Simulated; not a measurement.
# C (Fd-3m): B_C, q = 0

One charge state (0) of a substitutional impurity in C (Fd-3m), run in a cell of 128 host atoms with 1 C taken out and 1 B put in.

Method: plane-wave PAW DFT, PBEsol; relaxation and single points of a defect supercell.

### Step 1. The structure

The cell holds 128 atoms: 127 C and 1 B. Its edges and angles: a = 10.052 Å, b = 10.052 Å, c = 10.052 Å, α = 60.0°, β = 60.0°, γ = 60.0°. It derives from C (space group Fd-3m). Nearest the centre at fractional (0.500, 0.500, 0.500): B85 at 0.00 Å, C86 at 1.54 Å, C54 at 1.54 Å, C78 at 1.54 Å, C84 at 1.54 Å, C53 at 2.51 Å, C55 at 2.51 Å, C83 at 2.51 Å.

The host's dielectric constants go in as inputs: 5.87 for the electrons alone, 5.87 with the ions, from a response run on this crystal (DFPT, PBEsol) at that run's own cell.

The cell's shortest repeat is 10.1 Å.

Spin is on, and the cell's moment is fixed at 1 μB.

### Step 2. Relaxing the atoms, PBEsol

Each atom starts 0.05 Å or so off its site in a random direction: a symmetric start keeps its symmetry, and would miss off-centre moves and Jahn–Teller distortions. Forces are taken at one point at (¼, ¼, ¼). The electron count is odd, so at least one spin is unpaired; this run locks the moment at 1 μB.

Contents of q0_M1.relax/input.yaml:

```yaml
crystal:
  lattice:
    - [0.0, 1.77688093, 1.77688093]
    - [1.77688093, 0.0, 1.77688093]
    - [1.77688093, 1.77688093, 0.0]
  atoms:
    - { symbol: C, position: [0.0, 0.0, 0.0] }
    - { symbol: C, position: [0.25, 0.25, 0.25] }
  supercell: [4, 4, 4]
  defects: [{ substitution: { at: 84, symbol: B } }]
basis:
  ecutwfc: 420
  xc_grid: 2
hamiltonian:
  xc: pbesol
  pseudopotentials: { kind: paw, paw: { folder: soft_1 }, xc_functional: pbe }
kpoints:
  mp_grid: { grid: [1, 1, 1], shift: [0.25, 0.25, 0.25] }
magnetization:
  spin_polarized: true
  initial_magnetization: 1
  spin_locking: { lock_magnetization: hard }
scf:
  occupations: { method: fixed }
  max_iter: 60
output:
  forces: true
  charged_corrections: { epsilon: 5.87, static_epsilon: 5.87 }
relax:
  f_tol: 0.02
  max_steps: 80
  random_displacement: { amplitude: 0.05, seed: 2411 }
checkpoint:
  write: "../q0_M1.relax.run"
  compress: false
  write_wavefunctions: true
  write_every: 100000
```

Launch:

```console
dft run input.yaml --threads 4 --pin off --max-ram 7536MiB --backend cpu --events-out ev --progress --plain --runs-dir out
```

Numbers of over 12 decimals in the logs are rounded to 6 here.

The program printed:

```text
[... repeated set-up lines and file paths are left out, and long positions are rounded to six places ...]
Engine: dft, aarch64-unknown-linux-gnu
Pseudopotentials: kind: paw
Pseudopotential: C, paw, valence charge 4, recommended cutoff 420 eV (normal), soft_1/C.paw
Pseudopotential: B, paw, valence charge 3, recommended cutoff 420 eV (normal), soft_1/B.paw
Functional definition: PBEsol
  exchange = pbesol_x
  correlation = pbesol_c
Crystal: 128 atoms, lattice volume = 718.100 Å³
Basis set: ecut = 420 eV, 14163 PW (Γ), exchange–correlation on 144×144×144 points (8 copies of the dense FFT grid, shifted against one another)
Bands: 384, of which v1, the nominal top of the filled ones, is band 256 counted from 1 (255 counted from 0)
Symmetry: 1 space group operations
k-points: 1
Non-local potential: C, projectors of the file, l = 0: 2, l = 1: 2, l = 2: 1
Non-local potential: B, projectors of the file, l = 0: 2, l = 1: 2, l = 2: 1
PAW form: soft (Blöchl's): semilocal exchange-correlation on the pseudo side does not see the compensation charge
PAW frozen core: C, regenerated for the run's functional, and the local potential with it (the file was generated under x = pbe(κ = 0.804, μ = 0.219515), c = pbe(β = 0.066725))
PAW frozen core: B, regenerated for the run's functional, and the local potential with it (the file was generated under x = pbe(κ = 0.804, μ = 0.219515), c = pbe(β = 0.066725))
PAW one-centre angular grid: C, 110 points (default); XC on 64 Gauss nodes
PAW one-centre angular grid: B, 110 points (default); XC on 64 Gauss nodes
Initial density: superposition of atomic densities (chi_scale 0.1, normalization cell, long waves kept (reshape's long-wave potential 0.12 eV rms))
Starting moments: Σ|m| = 1 μB on 128 of 128 sites
Initial wavefunctions: pseudopotential atomic-orbital guess
Functional: x = pbesol(κ = 0.804, μ = 0.123457), c = pbesol(β = 0.046)
SCF iter   1: F=—  HF=-31507.299650 eV  |F-HF|=—  |Δ(HF+E_count)|=         —  Δρ=7.08e-2 (↑7.08e-2 ↓7.01e-2)  dr2=1.06e2  dr2_m=7.33e-3  M=1.000 μB ∫|m|=1.001 μB  β_m=0.30  ethr=3.10e-3  ⟨swp⟩=4.0  Hψ=2610  notcnv=0  defer=238
preconditioner: auto → Resta (q_TF=auto, 2.578 Å⁻¹)  ε∞=4.3  [insulator: Δε(μ)=0.131 eV  Ē_g=17.215 eV  n_scr=180 (ndim 8)  ℏωp=31.3 eV  f_vac=0.000  ε∞_Penn≈4.3]
spin=Collinear: Resta preconditioning applied to the charge; magnetization (m = ρ↑ − ρ↓) channel mixes plain (no charge-response kernel on spin).
SCF iter   2: F=—  HF=-31488.094258 eV  |F-HF|=—  |Δ(HF+E_count)|=    1.92e1  Δρ=5.13e-2 (↑5.13e-2 ↓5.08e-2)  dr2=5.56e1  dr2_m=4.42e-3  M=1.000 μB ∫|m|=1.009 μB  β_m=0.65  ethr=3.10e-3  ⟨swp⟩=3.0  Hψ=1308  notcnv=0  defer=244
SCF iter   3: F=—  HF=-31466.747814 eV  |F-HF|=—  |Δ(HF+E_count)|=    2.13e1  Δρ=4.21e-3 (↑3.93e-3 ↓4.21e-3)  dr2=2.73e-1  dr2_m=4.07e-3  M=1.000 μB ∫|m|=1.049 μB  β_m=0.75  ethr=3.10e-3  ⟨swp⟩=3.5  Hψ=1061  notcnv=0  defer=247
SCF iter   4: F=—  HF=-31466.864524 eV  |F-HF|=—  |Δ(HF+E_count)|=   1.17e-1  Δρ=1.34e-3 (↑1.31e-3 ↓1.34e-3)  dr2=2.54e-2  dr2_m=1.60e-4  M=1.000 μB ∫|m|=1.053 μB  β_m=0.81  ethr=5.35e-5  ⟨swp⟩=3.0  Hψ=1304  notcnv=0  defer=253
SCF iter   5: F=—  HF=-31466.879343 eV  |F-HF|=—  |Δ(HF+E_count)|=   1.48e-2  Δρ=3.12e-4 (↑3.01e-4 ↓3.12e-4)  dr2=1.66e-3  dr2_m=9.07e-6  M=1.000 μB ∫|m|=1.057 μB  β_m=0.81  ethr=4.97e-6  ⟨swp⟩=2.0  Hψ=1014  notcnv=0  defer=253
SCF iter   6: F=—  HF=-31466.879560 eV  |F-HF|=—  |Δ(HF+E_count)|=   2.17e-4  Δρ=6.41e-5 (↑5.50e-5 ↓6.41e-5)  dr2=5.71e-5  dr2_m=1.91e-6  M=1.000 μB ∫|m|=1.059 μB  β_m=0.85  ethr=3.25e-7  ⟨swp⟩=2.0  Hψ=1160  notcnv=0  defer=251
SCF iter   7: F=-31466.879598 eV  HF=-31466.879599 eV  |F-HF|=6.85e-7  |Δ(HF+E_count)|=   3.92e-5  Δρ=1.45e-5 (↑1.42e-5 ↓1.45e-5)  dr2=3.77e-6  dr2_m=2.21e-8  M=1.000 μB ∫|m|=1.059 μB  ethr=1.96e-9  ⟨swp⟩=4.0  Hψ=1882  notcnv=0
SCF 1 converged in 7 iterations: F = -31466.879598 eV  dr2 = 3.77e-6
  greatest PAW one-centre occupation: 0.657 electrons in one spin orbital (limit 2), on the C atom at site 85 (counted from 0), in its partial waves of l = 0
relax step   1: F+E_penalty+E_count = -31466.87959832 eV  Δ(F+E_penalty+E_count) = +0.000e0 eV  max|allowed force component| = 3.901e0 eV/Å  Δτ_max = 0.0000 Å  (7 SCF iters, dr2 threshold 1.00e-5 eV, accepted)
[... the SCF cycles and remarks between the steps are left out from here to the last step ...]
relax step   2: F+E_penalty+E_count = -31472.90357853 eV  Δ(F+E_penalty+E_count) = -6.024e0 eV  max|allowed force component| = 1.791e0 eV/Å  Δτ_max = 0.0645 Å  (5 SCF iters, dr2 threshold 1.00e-4 eV, accepted)
relax step   3: F+E_penalty+E_count = -31474.10837208 eV  Δ(F+E_penalty+E_count) = -1.205e0 eV  max|allowed force component| = 5.153e-1 eV/Å  Δτ_max = 0.0424 Å  (5 SCF iters, dr2 threshold 1.00e-4 eV, accepted)
relax step   4: F+E_penalty+E_count = -31474.12353372 eV  Δ(F+E_penalty+E_count) = -1.516e-2 eV  max|allowed force component| = 1.813e-1 eV/Å  Δτ_max = 0.0112 Å  (4 SCF iters, dr2 threshold 2.20e-5 eV, accepted)
relax step   5: F+E_penalty+E_count = -31474.12485014 eV  Δ(F+E_penalty+E_count) = -1.316e-3 eV  max|allowed force component| = 4.138e-2 eV/Å  Δτ_max = 0.0041 Å  (4 SCF iters, dr2 threshold 2.72e-6 eV, accepted)
relax step   6: F+E_penalty+E_count = -31474.12510687 eV  Δ(F+E_penalty+E_count) = -2.567e-4 eV  max|allowed force component| = 3.490e-2 eV/Å  Δτ_max = 0.0012 Å  (5 SCF iters, accepted)
relax step   7: F+E_penalty+E_count = -31474.12597753 eV  Δ(F+E_penalty+E_count) = -8.707e-4 eV  max|allowed force component| = 1.130e-1 eV/Å  Δτ_max = 0.0054 Å  (6 SCF iters, accepted)
relax step   8: F+E_penalty+E_count = -31474.12653095 eV  Δ(F+E_penalty+E_count) = -5.534e-4 eV  max|allowed force component| = 1.254e-1 eV/Å  Δτ_max = 0.0028 Å  (5 SCF iters, dr2 threshold 9.08e-6 eV, accepted)
relax step   9: F+E_penalty+E_count = -31474.12760398 eV  Δ(F+E_penalty+E_count) = -1.073e-3 eV  max|allowed force component| = 4.890e-2 eV/Å  Δτ_max = 0.0030 Å  (4 SCF iters, dr2 threshold 1.57e-5 eV, accepted)
relax step  10: F+E_penalty+E_count = -31474.12780386 eV  Δ(F+E_penalty+E_count) = -1.999e-4 eV  max|allowed force component| = 2.191e-2 eV/Å  Δτ_max = 0.0020 Å  (5 SCF iters, accepted)
SCF iter   1: F=—  HF=-31474.128586 eV  |F-HF|=—  |Δ(HF+E_count)|=         —  Δρ=1.52e-4 (↑6.24e-5 ↓1.52e-4)  dr2=2.27e-4  dr2_m=2.31e-5  M=1.000 μB ∫|m|=1.048 μB  β_m=0.30  ethr=3.30e-7  ⟨swp⟩=4.0  Hψ=1341  notcnv=0  defer=250
SCF iter   2: F=—  HF=-31474.128554 eV  |F-HF|=—  |Δ(HF+E_count)|=   3.14e-5  Δρ=1.03e-4 (↑4.26e-5 ↓1.03e-4)  dr2=9.08e-5  dr2_m=1.10e-5  M=1.000 μB ∫|m|=1.048 μB  β_m=0.58  ethr=4.44e-8  ⟨swp⟩=1.5  Hψ=788  notcnv=0  defer=241
SCF iter   3: F=—  HF=-31474.127823 eV  |F-HF|=—  |Δ(HF+E_count)|=   7.31e-4  Δρ=1.36e-5 (↑6.33e-6 ↓1.36e-5)  dr2=1.40e-6  dr2_m=2.41e-7  M=1.000 μB ∫|m|=1.048 μB  β_m=0.64  ethr=1.78e-8  ⟨swp⟩=2.0  Hψ=900  notcnv=0  defer=241
iter 4 did not close the SCF: its close was put off for a magnetic moment that had not settled (scf_convergence_deferred on its scf_iter line)
SCF iter   4: F=-31474.127823 eV  HF=-31474.127823 eV  |F-HF|=2.06e-8  |Δ(HF+E_count)|=   2.12e-7  Δρ=2.02e-6 (↑1.98e-6 ↓2.02e-6)  dr2=6.57e-8  dr2_m=7.88e-9  M=1.000 μB ∫|m|=1.048 μB  β_m=0.72  ethr=1.96e-11  ⟨swp⟩=2.0  Hψ=2304  notcnv=0
iter 5 did not close the SCF: its close was put off for a magnetic moment that had not settled (scf_convergence_deferred on its scf_iter line)
SCF iter   5: F=-31474.127823 eV  HF=-31474.127823 eV  |F-HF|=9.09e-11  |Δ(HF+E_count)|=  6.11e-10  Δρ=5.50e-7 (↑5.50e-7 ↓5.46e-7)  dr2=4.18e-9  dr2_m=5.14e-10  M=1.000 μB ∫|m|=1.048 μB  β_m=0.83  ethr=1.29e-11  ⟨swp⟩=1.0  Hψ=1660  notcnv=0
SCF iter   6: F=-31474.127823 eV  HF=-31474.127823 eV  |F-HF|=8.00e-11  |Δ(HF+E_count)|=  7.06e-10  Δρ=1.12e-7 (↑7.67e-8 ↓1.12e-7)  dr2=2.06e-10  dr2_m=1.85e-11  M=1.000 μB ∫|m|=1.048 μB  ethr=1.00e-12  ⟨swp⟩=1.0  Hψ=1790  notcnv=0
SCF 11 converged in 6 iterations: F = -31474.127823 eV  dr2 = 2.06e-10
relax step  11: F+E_penalty+E_count = -31474.12782259 eV  Δ(F+E_penalty+E_count) = -1.873e-5 eV  max|allowed force component| = 7.276e-3 eV/Å  Δτ_max = 0.0012 Å  (6 SCF iters, accepted)
NSCF: frozen V_eff on 1 k-points
the band table was solved once a step of the walk had ended and its energy, with any forces and stress, was formed, with the checks that follow a solve (3732 applications of the Hamiltonian). They found nothing against the state; [...]
SCF converged after 6 iterations
Stability checked in part: among states of this total moment the steps that led to this state did not find it unstable. No probe was made; neither looks for a lower state of another moment (fixed_total_moment; see scf.lower_state_search)
Magnetization: 1.0000 μB (256.0000 up, 255.0000 down)
Absolute magnetization: 1.0499 μB (∫|ρ↑−ρ↓|, with the PAW one-centre terms)
Spin contamination: 0.0001 ħ² per cell (⟨S²⟩ above its minimum at these occupations)
Per-site moments (μB) at R_I (Å): [(0.00228721, 0.634288), (0.00331441, 0.634202), (0.00267068, 0.634165), [... 125 left out ...]
Free energy (F): -31474.127823 eV
Harris-Foulkes:  -31474.127823 eV  (|F-HF|=8.00e-11)
Internal energy: -31474.127823 eV  (E = F + TS)
E sigma→0 (E₀):  -31474.127823 eV
Fermi energy:    13.504890 (↑ 13.504890, ↓ 13.406719) eV
--- Per-component energies (eV) ---
  E_band       = 2279.441449
  E_kinetic    = 11500.919809
  E_local      = -6962.041762  (includes V_loc(G=0)·N_el)
  E_nonlocal   = 2925.855399
  E_hartree    = 1660.823793
  E_xc         = -6062.880218
  E_vxc        = -7509.608284  (∫ρ·V_xc dr)
  E_paw        = -12279.392638  (= ΣΔE_a)
  E_vpaw       = -997.333908  (= ΣTr[D̂ρ^β])
  E_aug_tail   = 0.002608  (compensation charges beyond the density's cutoff)
  E_ewald      = -22260.109286
  E_core_change = 2.694473  (= ΣΔE_core)
  E_smearing   = -0.000000  (= −TS)
  E_closure    = -0.000000  (closes the sum)
  Σ components = -31474.127823   (vs F -31474.127823, Δ=0.00e0)
--- Forces (eV/Å), atoms counted from 1 ---
  atom   1  C      0.00224627     0.00215042    -0.00240804
  atom   2  C     -0.00142634     0.00024626    -0.00295934
  [... 50 atoms left out ...]
  atom  53  C     -0.00088571    -0.00369961     0.00271024
  atom  54  C      0.00135778    -0.00404690     0.00162846
  atom  55  C      0.00391033    -0.00281059     0.00100700
  [... 5 atoms left out ...]
  atom  61  C     -0.00070216    -0.00094292     0.00203609
  [... 16 atoms left out ...]
  atom  78  C     -0.00727636     0.00261171     0.00139387
  atom  79  C      0.00308974     0.00060012    -0.00052179
  [... 4 atoms left out ...]
  atom  84  C     -0.00422431    -0.00196093     0.00428287
  atom  85  B      0.00045985    -0.00416685     0.00475341
  atom  86  C      0.00091842     0.00126398     0.00661004
  atom  87  C      0.00339527    -0.00051639     0.00332078
  [... 41 atoms left out ...]
  max |Σ_I F_I| component: 3.69e-6 eV/Å
--- Band table (eV) ---
  k-point 0 ↑: bands = ["-8.0752", "-7.2102", "-6.6553", "-6.6552", [... 376 left out ...] "24.4609", "24.4759", "24.5065", "24.5181"]
  k-point 0 ↓: bands = ["-8.0644", "-7.1991", "-6.6440", "-6.6437", [... 376 left out ...] "24.4754", "24.4936", "24.5157", "24.5272"]
--- Relaxed structure (11 steps of the walk, 11 accepted, 0 SCFs on fresh bases) ---
  F+E_penalty+E_count = -31474.12782259 eV   max|allowed force component| = 7.276e-3 eV/Å
  atoms:
    - { symbol: C, position: [0.000161, -0.000228, -0.000204] }
    - { symbol: C, position: [0.062350, 0.062444, 0.062469] }
    [... 50 atoms left out ...]
    - { symbol: C, position: [0.249548, 0.500175, 0.500265] }
    - { symbol: C, position: [0.306157, 0.564257, 0.564345] }
    - { symbol: C, position: [0.250038, 0.499885, 0.749571] }
    [... 5 atoms left out ...]
    - { symbol: C, position: [0.250019, 0.749501, 0.499976] }
    [... 16 atoms left out ...]
    - { symbol: C, position: [0.562938, 0.307516, 0.564779] }
    - { symbol: C, position: [0.501092, 0.248120, 0.750018] }
    [... 4 atoms left out ...]
    - { symbol: C, position: [0.562947, 0.564699, 0.307584] }
    - { symbol: B, position: [0.502094, 0.499205, 0.499309] }
    - { symbol: C, position: [0.563478, 0.564120, 0.564206] }
    - { symbol: C, position: [0.501089, 0.500191, 0.749832] }
    [... 41 atoms left out ...]
```

Elapsed: 4.9 min, on 4 threads of Arm Neoverse V1, shared host; peak memory 3.3 GiB.

The steps of the relaxation:

```tsv
step	energy less that of the first step (eV)	largest force component (eV/Å)
1	0.0000	3.9005
2	-6.0240	1.7907
3	-7.2288	0.5153
4	-7.2439	0.1813
5	-7.2453	0.0414
6	-7.2455	0.0349
7	-7.2464	0.1130
8	-7.2469	0.1254
9	-7.2480	0.0489
10	-7.2482	0.0219
11	-7.2482	0.0073
```

The atoms that moved most (Å, from the sites as typed, ahead of the random displacement, the mean shift of all atoms taken out):

```tsv
atom	dx	dy	dz	length
C54	0.028	-0.031	-0.032	0.052
C78	-0.017	0.020	-0.031	0.041
C84	-0.017	-0.031	0.020	0.041
C86	0.026	0.020	0.019	0.038
B85	-0.009	0.011	0.010	0.017
C79	-0.011	0.008	-0.005	0.015
C91	-0.011	-0.005	0.008	0.015
C93	0.002	0.010	0.007	0.013
```

The largest force component ends at 0.0073 eV/Å, within the tolerance of 0.02 eV/Å. The energy fell by 7.25 eV, counted from the randomly displaced start.

Neighbours of B85 at the end:

```tsv
atom	distance (Å)
C86	1.569
C78	1.573
C84	1.574
C54	1.608
C109	2.507
C115	2.507
C117	2.508
C87	2.518
C93	2.518
C77	2.520
C83	2.521
C79	2.522
C91	2.522
C55	2.525
C61	2.525
C53	2.529
```

(Continued in part 2 of 2.)

[Logs are printed without paths, hosts, clocks, repeated set-up lines and the standing remarks that a program may print on its own settings, such as how far it seeks lower states.]

[Hosts, paths, dates, database ids (printed as entryN), source tags and the programs' standing remarks are cut or masked in the printed files.]

[A defect's name tells the site on which it was built; relaxed atoms can leave that site.]

[For some hosts the program warned that the k-mesh of the response run may be too coarse for force constants and the static dielectric constant; such warnings are not shown here.]
